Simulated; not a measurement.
# SrMnO3: parallel and opposed starts

A self-consistent run ends on one state, which hangs on the start. Several orders of SrMnO3 are therefore started and their energies compared.

Calculated with an electronic-structure code; PBEsol with U = 4 eV on Mn d; plane-wave spin-polarised DFT, collinear, default PAW files, self-consistent single point.

## Step 1: The starting structure

Symmetry: P6_3mc, No. 186, hexagonal system. Conventional cell: a = 5.452 Å, b = 5.452 Å, c = 9.093 Å, α = 90.00°, β = 90.00°, γ = 120.00°. Nearest to Sr lie 12 O at 2.73 to 2.77 Å. Nearest to Sr lie 12 O at 2.73 to 2.85 Å. Nearest to Mn lie 6 O at 1.88 to 1.90 Å. O has 2 Mn at 1.88 Å and 4 Sr at 2.73 to 2.77 Å nearest. Nearest to O lie 2 Mn at 1.90 Å and 4 Sr at 2.73 to 2.85 Å. Farther neighbours and most contacts between anions are not listed.

## Step 2: Run 1 (ferro ++++)

The first start has every moment pointing the same way.

input.yaml

```yaml
crystal:
  lattice:
    - [5.4523282808, 0.0, 0.0]
    - [-2.7261641404, 4.721854801, 0.0]
    - [0.0, 0.0, 9.09318312]
  atoms:
    - { symbol: Sr, position: [0.66666667, 0.33333333, 0.74860604] }
    - { symbol: Sr, position: [0.33333333, 0.66666667, 0.24860604] }
    - { symbol: Sr, position: [0.0, 0.0, 0.99783367] }
    - { symbol: Sr, position: [0.0, 0.0, 0.49783367] }
    - { symbol: Mn, position: [0.66666667, 0.33333333, 0.38570961], spin: 4.5 }
    - { symbol: Mn, position: [0.33333333, 0.66666667, 0.61207563], spin: 4.5 }
    - { symbol: Mn, position: [0.33333333, 0.66666667, 0.88570961], spin: 4.5 }
    - { symbol: Mn, position: [0.66666667, 0.33333333, 0.11207563], spin: 4.5 }
    - { symbol: O, position: [0.49998326, 0.99996653, 0.99898311] }
    - { symbol: O, position: [3.347e-05, 0.50001674, 0.99898311] }
    - { symbol: O, position: [0.49998326, 0.50001674, 0.99898311] }
    - { symbol: O, position: [0.50001674, 3.347e-05, 0.49898311] }
    - { symbol: O, position: [0.99996653, 0.49998326, 0.49898311] }
    - { symbol: O, position: [0.50001674, 0.49998326, 0.49898311] }
    - { symbol: O, position: [0.36219109, 0.18109554, 0.24894678] }
    - { symbol: O, position: [0.81890446, 0.18109554, 0.24894678] }
    - { symbol: O, position: [0.81890446, 0.63780891, 0.24894678] }
    - { symbol: O, position: [0.63780891, 0.81890446, 0.74894678] }
    - { symbol: O, position: [0.18109554, 0.81890446, 0.74894678] }
    - { symbol: O, position: [0.18109554, 0.36219109, 0.74894678] }
magnetization:
  spin_polarized: true
kpoints:
  mp_grid: { grid: [6, 6, 4] }
hamiltonian:
  xc: pbesol
  hubbard: { sites: [{ species: Mn, l: d, u_eff: 4.0 }] }
scf:
  occupations: { method: fermi_dirac, width: 0.1 }
checkpoint:
  write: ground.run
  compress: false
  write_wavefunctions: false
  write_every: 100000
```

Command:

```sh
$ dft run input.yaml --threads 32 --pin off --max-ram 143360MiB --backend cuda --events-out ev --progress --plain --runs-dir out
```

Planned after this: run 2 (antiferro +−−+); run 3 (antiferro ++−−); start 4: antiferro q=(0,0,1/2) +−+−+−+−; start 5: antiferro q=(0,1/2,0) +−−+−++−; start 6: ferro ++++; the states side by side; against a Heisenberg model. Settings of the main run: cutoff 420 eV, 6×6×4 k-mesh, Fermi-Dirac occupations, smearing width 0.1 eV, start orbitals atoms.

In doubt: warnings of the run leave room for a lower electronic state (in some of the runs), so energies may not be the lowest and differences between runs may mislead.

What does the calculation give for the largest site moment in that state?

Opposed moments of equal size cancel, so the cell has no net moment. Symmetry leaves 6 kinds of site among the 20 atoms, and equivalent atoms carry values of equal size. Of the runs that finished, the antiferromagnetic state from the start «antiferro +−−+» lies lowest, with moments up to 2.57 μB, 18 meV a magnetic atom below the next, another antiferromagnetic state.

* lowest state found: antiferromagnetic (started as antiferro +−−+)
* largest site moment in that state: 2.57 μB
* net moment a cell in that state: 0 μB
* next state: antiferromagnetic, 18.2 meV a magnetic atom higher

The moments on Mn change by no more than 3 % between the orders, so they keep their size. A coupling run on the lowest state with moments reads a negative rotation (-4.0 meV a cell at q = (0.00, 0.00, 0.00) of its cell, a point of a coarse mesh), so another order, collinear or not, may lie lower; for orders in the ranking the self-consistent energies outweigh this reading. The couplings rank the orders as the self-consistent runs do; the largest miss is 3.07 meV, on an order at 63.7 meV.

Wall times in the study that this comes from, which may hold more runs than are used here (PBEsol+U, spin-polarised, SrMnO3, cutoff 420 eV), all on 1 × NVIDIA GB200 with 32 threads of Arm Neoverse V2, shared host:

| run | atoms | k-mesh | runs | wall time |
| --- | --- | --- | --- | --- |
| SCF | 20 | 6×6×4 | 4 | 2.5 to 3.2 s each |
| SCF | 40 | 6×6×2 | 1 | 3.5 s |
| SCF | 40 | 6×3×4 | 1 | 5.2 s |
| SCF, exchange couplings and bands, from a saved state | 20 | 6×6×4 | 1 | 23 s |

Each time is that of one step. Some steps read the files of earlier runs, which need not all be listed here.

[Logs and program files are shortened in this print: banners, set-up blocks, solver, clock and traceback lines can be left out without a mark of their own.]

[Logs are printed without paths, hosts, clocks, repeated set-up lines and the standing remarks that a program may print on its own settings, such as how far it seeks lower states.]

[Hosts, paths, dates, database ids (printed as entryN), source tags and the programs' standing remarks are cut or masked in the printed files.]

[Where a cell is said to come from a database of computed structures, the database is the Materials Project.]
